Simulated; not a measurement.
## GaBO3 (R-3c): V_O, q = +2

How does the lattice of GaBO3 (R-3c) respond to V_O at charge +2, and which states lie at the filling edge? The model is a cell of 80 host atoms with 1 O taken out.

Main program and level: unnamed code; plane-wave PAW DFT, PBEsol; relaxation and single points of a defect supercell at fixed charge in a uniform background.

## (1) The starting structure

The cell holds 79 atoms: 16 Ga, 16 B and 47 O. Its edges and angles: a = 10.832 Å, b = 10.832 Å, c = 10.832 Å, α = 50.1°, β = 50.1°, γ = 50.1°. It derives from GaBO3 (space group R-3c). Nearest the centre at fractional (0.625, 0.474, 0.276): B62 at 1.38 Å, Ga41 at 1.99 Å, Ga71 at 1.99 Å, O25 at 2.39 Å, O76 at 2.39 Å, O67 at 2.75 Å, O28 at 2.75 Å, O15 at 2.78 Å. The cell carries charge +2.

Structure file:

```xyz
79
Lattice="4.5849 2.6471 9.4498 -4.5849 2.6471 9.4498 0.0000 -5.2942 9.4498" Properties=species:S:1:pos:R:3 pbc="T T T"
Ga    0.0000    0.0000    7.0874
Ga    0.0000    0.0000    0.0000
B     0.0000    0.0000    3.5437
B     0.0000    0.0000   10.6311
O     0.9120    1.3235    8.2686
O    -1.6022    0.1281    8.2686
O     0.6902   -1.4516    8.2686
O     1.6022   -0.1281    5.9062
O    -0.6902    1.4516    5.9062
O    -0.9120   -1.3235    5.9062
Ga    0.0000   -2.6471   11.8123
Ga    0.0000   -2.6471    4.7249
B     0.0000   -2.6471    8.2686
B     0.0000   -2.6471   15.3560
O     0.9120   -1.3235   12.9935
O    -1.6022   -2.5190   12.9935
O     0.6902   -4.0987   12.9935
O     1.6022   -2.7752   10.6311
O    -0.6902   -1.1955   10.6311
O    -0.9120   -3.9706   10.6311
Ga   -2.2925    1.3235   11.8123
Ga   -2.2925    1.3235    4.7249
B    -2.2925    1.3235    8.2686
B    -2.2925    1.3235   15.3560
O    -1.3804    2.6471   12.9935
O    -3.8947    1.4516   12.9935
O    -1.6022   -0.1281   12.9935
O    -0.6902    1.1955   10.6311
O    -2.9827    2.7752   10.6311
O    -3.2045    0.0000   10.6311
Ga   -2.2925   -1.3235   16.5372
Ga   -2.2925   -1.3235    9.4498
B    -2.2925   -1.3235   12.9935
B    -2.2925   -1.3235   20.0809
O    -1.3804    0.0000   17.7185
O    -3.8947   -1.1955   17.7185
O    -1.6022   -2.7752   17.7185
O    -0.6902   -1.4516   15.3560
O    -2.9827    0.1281   15.3560
O    -3.2045   -2.6471   15.3560
Ga    2.2925    1.3235   11.8123
Ga    2.2925    1.3235    4.7249
B     2.2925    1.3235    8.2686
B     2.2925    1.3235   15.3560
O     3.2045    2.6471   12.9935
O     2.9827   -0.1281   12.9935
O     3.8947    1.1955   10.6311
O     1.6022    2.7752   10.6311
O     1.3804    0.0000   10.6311
Ga    2.2925   -1.3235   16.5372
Ga    2.2925   -1.3235    9.4498
B     2.2925   -1.3235   12.9935
B     2.2925   -1.3235   20.0809
O     3.2045    0.0000   17.7185
O     0.6902   -1.1955   17.7185
O     2.9827   -2.7752   17.7185
O     3.8947   -1.4516   15.3560
O     1.6022    0.1281   15.3560
O     1.3804   -2.6471   15.3560
Ga    0.0000    2.6471   16.5372
Ga    0.0000    2.6471    9.4498
B     0.0000    2.6471   12.9935
B     0.0000    2.6471   20.0809
O     0.9120    3.9706   17.7185
O    -1.6022    2.7752   17.7185
O     0.6902    1.1955   17.7185
O     1.6022    2.5190   15.3560
O    -0.6902    4.0987   15.3560
O    -0.9120    1.3235   15.3560
Ga    0.0000    0.0000   21.2622
Ga    0.0000    0.0000   14.1748
B     0.0000    0.0000   17.7185
B     0.0000    0.0000   24.8058
O     0.9120    1.3235   22.4434
O    -1.6022    0.1281   22.4434
O     0.6902   -1.4516   22.4434
O     1.6022   -0.1281   20.0809
O    -0.6902    1.4516   20.0809
O    -0.9120   -1.3235   20.0809
```

Known beforehand: the electronic dielectric constant, (3.90, 3.90, 3.48), and the static one, (10.39, 10.39, 11.08), from a response run on this crystal (DFPT, PBEsol) at that run's own cell.

The cell's shortest repeat is 9.2 Å.

## (2) Relaxing the atoms, PBEsol

Each atom starts 0.05 Å or so off its site in a random direction: a symmetric start keeps its symmetry, and would miss off-centre moves and Jahn–Teller distortions. Forces are taken at one point at (¼, ¼, ¼). The cell holds 2 electrons fewer than the neutral one, with a uniform background that keeps it neutral on the whole.

Input file qp2.relax/input.yaml:

```yaml
crystal:
  lattice:
    - [2.29245231, 1.32354796, 4.72492267]
    - [-2.29245231, 1.32354796, 4.72492267]
    - [0.0, -2.64709591, 4.72492267]
  atoms:
    - { symbol: Ga, position: [0.5, 0.5, 0.5] }
    - { symbol: Ga, position: [0.0, 0.0, 0.0] }
    - { symbol: B, position: [0.25, 0.25, 0.25] }
    - { symbol: B, position: [0.75, 0.75, 0.75] }
    - { symbol: O, position: [0.94892307, 0.55107693, 0.25] }
    - { symbol: O, position: [0.25, 0.94892307, 0.55107693] }
    - { symbol: O, position: [0.55107693, 0.25, 0.94892307] }
    - { symbol: O, position: [0.75, 0.05107693, 0.44892307] }
    - { symbol: O, position: [0.44892307, 0.75, 0.05107693] }
    - { symbol: O, position: [0.05107693, 0.44892307, 0.75] }
  supercell: [2, 2, 2]
  defects: [{ vacancy: 45 }]
total_charge: 2
basis:
  ecutwfc: 420
  xc_grid: 2
hamiltonian:
  xc: pbesol
kpoints:
  mp_grid: { grid: [1, 1, 1], shift: [0.25, 0.25, 0.25] }
scf:
  occupations: { method: fixed }
  max_iter: 100
output:
  forces: true
  charged_corrections: { epsilon: [3.9, 3.9, 3.48], static_epsilon: [10.39, 10.39, 11.08] }
relax:
  f_tol: 0.02
  max_steps: 80
  random_displacement: { amplitude: 0.05, seed: 7167 }
checkpoint:
  write: "../qp2.relax.run"
  compress: false
  write_wavefunctions: true
  write_every: 100000
```

Command:

```
> dft run input.yaml --threads 4 --pin off --max-ram 7536MiB --backend cpu --events-out ev --progress --plain --runs-dir out
```

Numbers of over 12 decimals in the logs are rounded to 6 here.

Log:

```text
[... repeated set-up lines and file paths are left out, and long positions are rounded to six places ...]
Engine: dft, x86_64-unknown-linux-gnu
Pseudopotentials: kind: paw
Pseudopotential: Ga, paw, valence charge 13, recommended cutoff 420 eV (normal), Ga.paw
Pseudopotential: B, paw, valence charge 3, recommended cutoff 420 eV (normal), B.paw
Pseudopotential: O, paw, valence charge 6, recommended cutoff 420 eV (normal), O.paw
Functional definition: PBEsol
  exchange = pbesol_x
  correlation = pbesol_c
Crystal: 79 atoms, lattice volume = 688.139 Å³
Basis set: ecut = 420 eV, 13447 PW (Γ), exchange–correlation on 150×150×150 points (8 copies of the dense FFT grid, shifted against one another)
Bands: 347, of which v1, the nominal top of the filled ones, is band 268 counted from 1 (267 counted from 0)
Symmetry: 1 space group operations
k-points: 1
Non-local potential: Ga, projectors of the file, l = 0: 2, l = 1: 2, l = 2: 3, l = 3: 1
Non-local potential: B, projectors of the file, l = 0: 2, l = 1: 2, l = 2: 1
Non-local potential: O, projectors of the file, l = 0: 2, l = 1: 2, l = 2: 1
PAW form: soft (Blöchl's): semilocal exchange-correlation on the pseudo side does not see the compensation charge
PAW frozen core: Ga, regenerated for the run's functional, and the local potential with it (the file was generated under x = pbe(κ = 0.804, μ = 0.219515), c = pbe(β = 0.066725))
PAW frozen core: B, regenerated for the run's functional, and the local potential with it (the file was generated under x = pbe(κ = 0.804, μ = 0.219515), c = pbe(β = 0.066725))
PAW frozen core: O, regenerated for the run's functional, and the local potential with it (the file was generated under x = pbe(κ = 0.804, μ = 0.219515), c = pbe(β = 0.066725))
PAW one-centre angular grid: Ga, 590 points (default); XC on 64 Gauss nodes
PAW one-centre angular grid: B, 110 points (default); XC on 64 Gauss nodes
PAW one-centre angular grid: O, 110 points (default); XC on 64 Gauss nodes
Initial density: superposition of atomic densities (neutral atoms scaled as one to the charged cell's electrons: chi_scale 0, normalization atom), corrected by the library's trained network
Initial wavefunctions: pseudopotential atomic-orbital guess
Functional: x = pbesol(κ = 0.804, μ = 0.123457), c = pbesol(β = 0.046)
SCF iter   1: F=—  HF=-88758.725593 eV  |F-HF|=—  |Δ(HF+E_count)|=         —  Δρ=1.90e-2  dr2=6.78e0  ethr=1.77e-3  ⟨swp⟩=5.0  Hψ=1073  notcnv=0  defer=77
preconditioner: auto → Resta (q_TF=auto, 2.617 Å⁻¹)  ε∞=4.3  [insulator: Δε(μ)=1.262 eV  Ē_g=18.143 eV  n_scr=210 (ndim 8)  ℏωp=32.8 eV  f_vac=0.000  ε∞_Penn≈4.3]
SCF iter   2: F=—  HF=-88757.098631 eV  |F-HF|=—  |Δ(HF+E_count)|=    1.63e0  Δρ=8.08e-3  dr2=1.16e0  ethr=1.26e-3  ⟨swp⟩=2.0  Hψ=364  notcnv=0  defer=76
SCF iter   3: F=—  HF=-88757.330582 eV  |F-HF|=—  |Δ(HF+E_count)|=   2.32e-1  Δρ=2.37e-2  dr2=9.31e0  ethr=2.17e-4  ⟨swp⟩=3.0  Hψ=498  notcnv=0  defer=77  recentre
SCF iter   4: F=—  HF=-88756.891295 eV  |F-HF|=—  |Δ(HF+E_count)|=   4.39e-1  Δρ=4.86e-3  dr2=1.66e-1  ethr=2.17e-4  ⟨swp⟩=3.0  Hψ=320  notcnv=0  defer=77
SCF iter   5: F=—  HF=-88756.888577 eV  |F-HF|=—  |Δ(HF+E_count)|=   2.72e-3  Δρ=3.92e-3  dr2=2.80e-1  ethr=3.09e-5  ⟨swp⟩=2.0  Hψ=587  notcnv=0  defer=77
SCF iter   6: F=—  HF=-88756.865607 eV  |F-HF|=—  |Δ(HF+E_count)|=   2.30e-2  Δρ=1.17e-3  dr2=1.02e-2  ethr=3.09e-5  ⟨swp⟩=2.0  Hψ=499  notcnv=0  defer=77
SCF iter   7: F=—  HF=-88756.865563 eV  |F-HF|=—  |Δ(HF+E_count)|=   4.38e-5  Δρ=1.02e-3  dr2=1.68e-2  ethr=1.90e-6  ⟨swp⟩=3.0  Hψ=544  notcnv=0  defer=77
SCF iter   8: F=—  HF=-88756.865091 eV  |F-HF|=—  |Δ(HF+E_count)|=   4.72e-4  Δρ=6.17e-4  dr2=5.51e-3  ethr=1.90e-6  ⟨swp⟩=2.0  Hψ=278  notcnv=0  defer=77
SCF iter   9: F=—  HF=-88756.865883 eV  |F-HF|=—  |Δ(HF+E_count)|=   7.91e-4  Δρ=2.15e-4  dr2=7.93e-4  ethr=1.03e-6  ⟨swp⟩=1.0  Hψ=347  notcnv=0  defer=73
SCF iter  10: F=—  HF=-88756.865830 eV  |F-HF|=—  |Δ(HF+E_count)|=   5.30e-5  Δρ=6.10e-5  dr2=4.63e-5  ethr=1.48e-7  ⟨swp⟩=1.0  Hψ=274  notcnv=0  defer=74
SCF iter  11: F=—  HF=-88756.865831 eV  |F-HF|=—  |Δ(HF+E_count)|=   1.17e-6  Δρ=5.18e-5  dr2=3.86e-5  ethr=8.64e-9  ⟨swp⟩=2.0  Hψ=496  notcnv=0  defer=74
SCF iter  12: F=-88756.865827 eV  HF=-88756.865830 eV  |F-HF|=3.01e-6  |Δ(HF+E_count)|=   9.07e-7  Δρ=1.98e-5  dr2=4.33e-6  ethr=1.87e-9  ⟨swp⟩=2.0  Hψ=882  notcnv=0
SCF 1 converged in 12 iterations: F = -88756.865827 eV  dr2 = 4.33e-6
  greatest PAW one-centre occupation: 0.998 electrons in one spin orbital (limit 2), on the Ga atom at site 50 (counted from 0), in its partial waves of l = 2
relax step   1: F+E_penalty+E_count = -88756.86582693 eV  Δ(F+E_penalty+E_count) = +0.000e0 eV  max|allowed force component| = 3.912e0 eV/Å  Δτ_max = 0.0000 Å  (12 SCF iters, dr2 threshold 1.00e-5 eV, accepted)
[... the SCF cycles and remarks between the steps are left out from here to the last step ...]
relax step   2: F+E_penalty+E_count = -88759.76573882 eV  Δ(F+E_penalty+E_count) = -2.900e0 eV  max|allowed force component| = 4.325e0 eV/Å  Δτ_max = 0.1411 Å  (8 SCF iters, dr2 threshold 1.00e-4 eV, accepted)
relax step   3: F+E_penalty+E_count = -88761.79821390 eV  Δ(F+E_penalty+E_count) = -2.032e0 eV  max|allowed force component| = 2.676e0 eV/Å  Δτ_max = 0.1948 Å  (7 SCF iters, dr2 threshold 1.00e-4 eV, accepted)
relax step   4: F+E_penalty+E_count = -88762.19658412 eV  Δ(F+E_penalty+E_count) = -3.984e-1 eV  max|allowed force component| = 1.195e0 eV/Å  Δτ_max = 0.1382 Å  (6 SCF iters, dr2 threshold 1.00e-4 eV, accepted)
relax step   5: F+E_penalty+E_count = -88762.19212479 eV  Δ(F+E_penalty+E_count) = +4.459e-3 eV  max|allowed force component| = 1.426e0 eV/Å  Δτ_max = 0.2000 Å  (6 SCF iters, dr2 threshold 1.00e-4 eV, rejected (line search))
relax step   6: F+E_penalty+E_count = -88762.39091876 eV  Δ(F+E_penalty+E_count) = -1.943e-1 eV  max|allowed force component| = 4.614e-1 eV/Å  Δτ_max = 0.0969 Å  (9 SCF iters, accepted)
relax step   7: F+E_penalty+E_count = -88762.42374905 eV  Δ(F+E_penalty+E_count) = -3.283e-2 eV  max|allowed force component| = 1.446e-1 eV/Å  Δτ_max = 0.1000 Å  (5 SCF iters, dr2 threshold 3.17e-5 eV, accepted)
relax step   8: F+E_penalty+E_count = -88762.43067754 eV  Δ(F+E_penalty+E_count) = -6.928e-3 eV  max|allowed force component| = 2.617e-2 eV/Å  Δτ_max = 0.0223 Å  (6 SCF iters, dr2 threshold 2.05e-6 eV, accepted)
relax step   9: F+E_penalty+E_count = -88762.43089809 eV  Δ(F+E_penalty+E_count) = -2.205e-4 eV  max|allowed force component| = 3.848e-2 eV/Å  Δτ_max = 0.0056 Å  (6 SCF iters, accepted)
[...]
relax step  14: F+E_penalty+E_count = -88762.43288310 eV  Δ(F+E_penalty+E_count) = -1.181e-3 eV  max|allowed force component| = 7.589e-2 eV/Å  Δτ_max = 0.0300 Å  (5 SCF iters, dr2 threshold 2.22e-6 eV, accepted)
relax step  15: F+E_penalty+E_count = -88762.43646240 eV  Δ(F+E_penalty+E_count) = -3.579e-3 eV  max|allowed force component| = 1.262e-1 eV/Å  Δτ_max = 0.0491 Å  (5 SCF iters, dr2 threshold 5.76e-6 eV, accepted)
relax step  16: F+E_penalty+E_count = -88762.44536765 eV  Δ(F+E_penalty+E_count) = -8.905e-3 eV  max|allowed force component| = 1.866e-1 eV/Å  Δτ_max = 0.0531 Å  (5 SCF iters, dr2 threshold 1.59e-5 eV, accepted)
relax step  17: F+E_penalty+E_count = -88762.45823611 eV  Δ(F+E_penalty+E_count) = -1.287e-2 eV  max|allowed force component| = 2.832e-1 eV/Å  Δτ_max = 0.0384 Å  (4 SCF iters, dr2 threshold 3.48e-5 eV, accepted)
relax step  18: F+E_penalty+E_count = -88762.47844401 eV  Δ(F+E_penalty+E_count) = -2.021e-2 eV  max|allowed force component| = 3.897e-1 eV/Å  Δτ_max = 0.0462 Å  (4 SCF iters, dr2 threshold 8.02e-5 eV, accepted)
relax step  19: F+E_penalty+E_count = -88762.62496353 eV  Δ(F+E_penalty+E_count) = -1.465e-1 eV  max|allowed force component| = 5.847e-1 eV/Å  Δτ_max = 0.1557 Å  (6 SCF iters, dr2 threshold 1.00e-4 eV, accepted)
relax step  20: F+E_penalty+E_count = -88762.89996890 eV  Δ(F+E_penalty+E_count) = -2.750e-1 eV  max|allowed force component| = 8.405e-1 eV/Å  Δτ_max = 0.1950 Å  (6 SCF iters, dr2 threshold 1.00e-4 eV, accepted)
relax step  21: F+E_penalty+E_count = -88762.98126119 eV  Δ(F+E_penalty+E_count) = -8.129e-2 eV  max|allowed force component| = 1.591e0 eV/Å  Δτ_max = 0.1347 Å  (6 SCF iters, dr2 threshold 1.00e-4 eV, accepted)
relax step  22: F+E_penalty+E_count = -88762.90245202 eV  Δ(F+E_penalty+E_count) = +7.881e-2 eV  max|allowed force component| = 1.937e0 eV/Å  Δτ_max = 0.1198 Å  (6 SCF iters, dr2 threshold 1.00e-4 eV, rejected (line search))
relax step  23: F+E_penalty+E_count = -88763.06254458 eV  Δ(F+E_penalty+E_count) = -8.128e-2 eV  max|allowed force component| = 2.412e-1 eV/Å  Δτ_max = 0.0599 Å  (9 SCF iters, accepted)
relax step  24: F+E_penalty+E_count = -88763.07081584 eV  Δ(F+E_penalty+E_count) = -8.271e-3 eV  max|allowed force component| = 3.566e-2 eV/Å  Δτ_max = 0.0180 Å  (5 SCF iters, dr2 threshold 3.63e-6 eV, accepted)
SCF iter   1: F=—  HF=-88763.070449 eV  |F-HF|=—  |Δ(HF+E_count)|=         —  Δρ=5.30e-4  dr2=6.88e-4  ethr=1.58e-6  ⟨swp⟩=4.0  Hψ=704  notcnv=0  defer=77
SCF iter   2: F=—  HF=-88763.070261 eV  |F-HF|=—  |Δ(HF+E_count)|=   1.88e-4  Δρ=2.61e-4  dr2=1.70e-4  ethr=1.28e-7  ⟨swp⟩=3.0  Hψ=626  notcnv=0  defer=76
SCF iter   3: F=—  HF=-88763.070227 eV  |F-HF|=—  |Δ(HF+E_count)|=   3.40e-5  Δρ=4.58e-5  dr2=1.01e-5  ethr=3.18e-8  ⟨swp⟩=2.0  Hψ=527  notcnv=0  defer=74
SCF iter   4: F=—  HF=-88763.071300 eV  |F-HF|=—  |Δ(HF+E_count)|=   1.07e-3  Δρ=1.68e-5  dr2=1.47e-6  ethr=1.88e-9  ⟨swp⟩=2.0  Hψ=541  notcnv=0  defer=74
SCF iter   5: F=—  HF=-88763.071300 eV  |F-HF|=—  |Δ(HF+E_count)|=   2.03e-8  Δρ=5.91e-6  dr2=2.11e-7  ethr=2.74e-10  ⟨swp⟩=2.0  Hψ=541  notcnv=0  defer=74
SCF iter   6: F=-88763.071300 eV  HF=-88763.071300 eV  |F-HF|=1.57e-8  |Δ(HF+E_count)|=   1.37e-8  Δρ=2.09e-6  dr2=2.65e-8  ethr=1.87e-11  ⟨swp⟩=4.0  Hψ=1026  notcnv=0
SCF 25 converged in 6 iterations: F = -88763.071300 eV  dr2 = 2.65e-8
relax step  25: F+E_penalty+E_count = -88763.07130007 eV  Δ(F+E_penalty+E_count) = -4.842e-4 eV  max|allowed force component| = 1.155e-2 eV/Å  Δτ_max = 0.0038 Å  (6 SCF iters, accepted)
NSCF: frozen V_eff on 1 k-points
the band table was solved once a step of the walk had ended and its energy, with any forces and stress, was formed, with the checks that follow a solve (1439 applications of the Hamiltonian). They found nothing against the state; [...]
SCF converged after 6 iterations
Free energy (F): -88763.071300 eV
Harris-Foulkes:  -88763.071300 eV  (|F-HF|=1.57e-8)
Internal energy: -88763.071300 eV  (E = F + TS)
E sigma→0 (E₀):  -88763.071300 eV
Fermi energy:    7.481780 eV
--- Per-component energies (eV) ---
  E_band       = -654.612931
  E_kinetic    = 10901.015809
  E_local      = -44949.726493  (includes V_loc(G=0)·N_el)
  E_nonlocal   = 9436.540575
  E_hartree    = 19231.263459
  E_xc         = -4968.728451
  E_vxc        = -5859.904504  (∫ρ·V_xc dr)
  E_paw        = -39771.149464  (= ΣΔE_a)
  E_vpaw       = -8645.183194  (= ΣTr[D̂ρ^β])
  E_aug_tail   = 0.116277  (compensation charges beyond the density's cutoff)
  E_ewald      = -38658.104564
  E_core_change = 15.701552  (= ΣΔE_core)
  E_smearing   = -0.000000  (= −TS)
  E_closure    = -0.000000  (closes the sum)
  E_deformation_potential = 33.868802  (in the stress; not in F)
  Σ components = -88763.071300   (vs F -88763.071300, Δ=0.00e0)
--- Forces (eV/Å), atoms counted from 1 ---
  atom   1  Ga    -0.00130777     0.00130837    -0.00112110
  atom   2  Ga    -0.00056582     0.00109149    -0.00203448
  [... 12 atoms left out ...]
  atom  15  O     -0.00174810    -0.00014440    -0.00250288
  [... 9 atoms left out ...]
  atom  25  O      0.00161026     0.00158597     0.00493238
  [... 1 atom left out ...]
  atom  27  O      0.00073951     0.00213795    -0.00029864
  atom  28  O     -0.00124384    -0.00171011     0.00026499
  [... 12 atoms left out ...]
  atom  41  Ga    -0.00078671    -0.00116757    -0.00006478
  [... 3 atoms left out ...]
  atom  45  O      0.00067886     0.00163766     0.00015518
  [... 16 atoms left out ...]
  atom  62  B      0.00250912    -0.00210456    -0.00130212
  [... 4 atoms left out ...]
  atom  67  O     -0.00039086    -0.00169213    -0.00028723
  [... 3 atoms left out ...]
  atom  71  Ga     0.00038669    -0.00056095     0.00365075
  [... 4 atoms left out ...]
  atom  76  O      0.00269470    -0.00045587    -0.00703884
  [... 3 atoms left out ...]
  max |Σ_I F_I| component: 2.78e-5 eV/Å
--- Charged-cell corrections in eV (Makov–Payne, q = +2.000 e, ε = [10.390, 10.390, 11.080]) ---
  F (periodic)     = -88763.071300  (uncorrected; the corrections below are reported, never added to it)
  E_corr1          = +0.881363  (monopole, q²α_M/2ε̄L, of the cell on which ε is isotropic)
  F Makov-Payne    = -88762.189937  (F + E_corr1; no measured alignment; for a localised charge, not one spread in a band: unchecked)
  no potential alignment in this run, which stands beside a crystal: run the host's input off dft write-host-input, and read the two finished runs by dft place-levels (neither reads a slab, a wire or a sheet, whose cell leaves a vacuum)
--- Band table (eV) ---
  k-point 0: bands = ["-12.7832", "-12.2966", "-12.0623", "-11.7204", [... 339 left out ...] "20.1262", "20.2201", "20.3345", "20.3855"]
--- Relaxed structure (25 steps of the walk, 23 accepted, 0 SCFs on fresh bases) ---
  F+E_penalty+E_count = -88763.07130007 eV   max|allowed force component| = 1.155e-2 eV/Å
  atoms:
    - { symbol: Ga, position: [0.247037, 0.248451, 0.257215] }
    - { symbol: Ga, position: [0.003163, -0.006056, -0.003162] }
    [... 12 atoms left out ...]
    - { symbol: O, position: [0.475228, 0.286713, 0.614773] }
    [... 9 atoms left out ...]
    - { symbol: O, position: [0.483816, 0.792042, 0.115143] }
    [... 1 atom left out ...]
    - { symbol: O, position: [0.281558, 0.628206, 0.469242] }
    - { symbol: O, position: [0.390739, 0.523545, 0.224581] }
    [... 12 atoms left out ...]
    - { symbol: Ga, position: [0.762297, 0.222590, 0.243114] }
    [... 3 atoms left out ...]
    - { symbol: O, position: [0.964014, 0.277468, 0.126745] }
    [... 16 atoms left out ...]
    - { symbol: B, position: [0.659339, 0.734558, 0.048789] }
    [... 4 atoms left out ...]
    - { symbol: O, position: [0.861243, 0.525938, 0.226137] }
    [... 3 atoms left out ...]
    - { symbol: Ga, position: [0.483686, 0.506602, 0.527206] }
    [... 4 atoms left out ...]
    - { symbol: O, position: [0.782726, 0.619174, 0.972079] }
    [... 3 atoms left out ...]
```

It took 5.4 min on 4 threads of Intel Xeon Platinum 8259CL at 2.50GHz (Skylake/Cascade Lake), shared host; peak memory 2 GiB.

The steps of the relaxation (22 of 25):

```csv
step,energy less that of the first step (eV),largest force component (eV/Å)
1,0.0000,3.9117
2,-2.8999,4.3248
3,-4.9324,2.6755
4,-5.3308,1.1950
6,-5.5251,0.4614
7,-5.5579,0.1446
8,-5.5649,0.0262
9,-5.5651,0.0385
10,-5.5652,0.0190
11,-5.5653,0.0181
12,-5.5653,0.0197
14,-5.5671,0.0759
15,-5.5706,0.1262
16,-5.5795,0.1866
17,-5.5924,0.2832
18,-5.6126,0.3897
19,-5.7591,0.5847
20,-6.0341,0.8405
22,-6.0366,1.9371
23,-6.1967,0.2412
24,-6.2050,0.0357
25,-6.2055,0.0116
```

Relaxation steps 5, 22 were tried and not accepted.

The atoms that moved most (Å, from the sites as typed, ahead of the random displacement, the mean shift of all atoms taken out):

```csv
atom,dx,dy,dz,length
B62,-0.344,0.779,0.648,1.070
O68,0.073,-0.051,-0.393,0.403
Ga42,-0.281,0.037,-0.014,0.283
Ga41,0.183,-0.009,-0.200,0.271
Ga71,-0.104,-0.175,0.173,0.267
O25,-0.031,0.115,0.159,0.199
O28,0.083,0.030,0.139,0.164
Ga60,0.054,-0.125,0.075,0.156
```

The largest force component ends at 0.0116 eV/Å, within the tolerance of 0.02 eV/Å. The energy fell by 6.21 eV, counted from the randomly displaced start.

Neighbours of the ideal centre at the end:

```csv
atom,distance (Å)
Ga71,2.253
Ga41,2.265
B62,2.324
O76,2.408
O25,2.486
O28,2.591
O67,2.615
O15,2.695
O46,2.702
O45,2.720
O27,2.744
```

Among the atoms that came to bonding distance: B62–O68 1.49 Å (from 2.86).

(Part 1 of 2 ends here.)

[Logs are printed without paths, hosts, clocks, repeated set-up lines and the standing remarks that a program may print on its own settings, such as how far it seeks lower states.]

[Hosts, paths, dates, database ids (printed as entryN), source tags and the programs' standing remarks are cut or masked in the printed files.]

[A defect's name tells the site on which it was built; relaxed atoms can leave that site.]

[For some hosts the program warned that the k-mesh of the response run may be too coarse for force constants and the static dielectric constant; such warnings are not shown here.]
